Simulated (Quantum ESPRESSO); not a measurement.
Entries from a set of simulations; values are calculated unless marked as measured.

```xyz
2
Lattice="-2.244 0.000 2.244 0.000 2.244 2.244 -2.244 2.244 0.000" Properties=species:S:1:pos:R:3 pbc="T T T" subject="BP (F-43m): zone-centre phonons" method="DFT LDA, scalar-relativistic, plane waves, PseudoDojo norm-conserving pseudopotentials" program="Quantum ESPRESSO 7.5" settings_of_one_run="cutoff 84 Ry, 12×12×12 k-mesh, fixed occupations, response threshold 1.00e-18, field response on, q point (0, 0, 0)" notes="These are harmonic frequencies at zero temperature: anharmonic shifts and linewidths and thermal expansion are left out." space_group_after_relaxation="F-43m" volume_per_atom="11.3 Å³" gap_on_the_k_mesh="1.16 eV" highest_optical_zone_centre_mode_no_lo_to_term="821.2 cm⁻¹" highest_mode_moved_by_the_lo_to_term="828.6 cm⁻¹" mean_high_frequency_dielectric_constant="9.16" largest_born_charge_in_size_third_of_the_trace="0.645 e" mean_static_dielectric_constant="9.33" imaginary_optical_modes_at_the_zone_centre_no_q_mesh_in_this_session="none"
B     0.000    0.000    0.000
P    -1.122    1.122    1.122
```

Wall times in the study that this comes from, which may hold more runs than are used here (LDA, BP, 2 atoms), on shared hosts:

| program | run | k-mesh | cutoff | hardware | runs | wall time |
| --- | --- | --- | --- | --- | --- | --- |
| Quantum ESPRESSO's pw.x | SCF | 6×6×6 | 84 Ry | 4 MPI ranks of Intel Xeon Platinum 8375C at 2.90GHz (Ice Lake) | 1 | 2 s |
| Quantum ESPRESSO's pw.x | cell relaxation | 10×10×10 | 101 Ry | 4 MPI ranks of Intel Xeon Platinum 8375C at 2.90GHz (Ice Lake) | 1 | 16 s |
| Quantum ESPRESSO's pw.x | SCF | 12×12×12 | 84 Ry | 4 MPI ranks of Intel Xeon Platinum 8375C at 2.90GHz (Ice Lake) | 5 | 4.5 to 5 s each |
| Quantum ESPRESSO's ph.x | phonons by linear response | 12×12×12 | 84 Ry | 4 MPI ranks of Intel Xeon Platinum 8375C at 2.90GHz (Ice Lake) | 5 | 39 to 45 s each |
| Quantum ESPRESSO's dynmat.x | zone-centre modes, IR and Raman | 12×12×12 | 84 Ry | 1 thread of Intel Xeon Platinum 8375C at 2.90GHz (Ice Lake) | 2 | 0.64 to 0.66 s each |

Each time is that of one step. Some steps read the files of earlier runs, which need not all be listed here.

[Host names and launcher messages were left out of these logs when they were recorded.]

[Logs are printed without paths, hosts, clocks, repeated set-up lines and the standing remarks that a program may print on its own settings, such as how far it seeks lower states.]

[Hosts, paths, dates, database ids (printed as entryN), source tags and the programs' standing remarks are cut or masked in the printed files.]
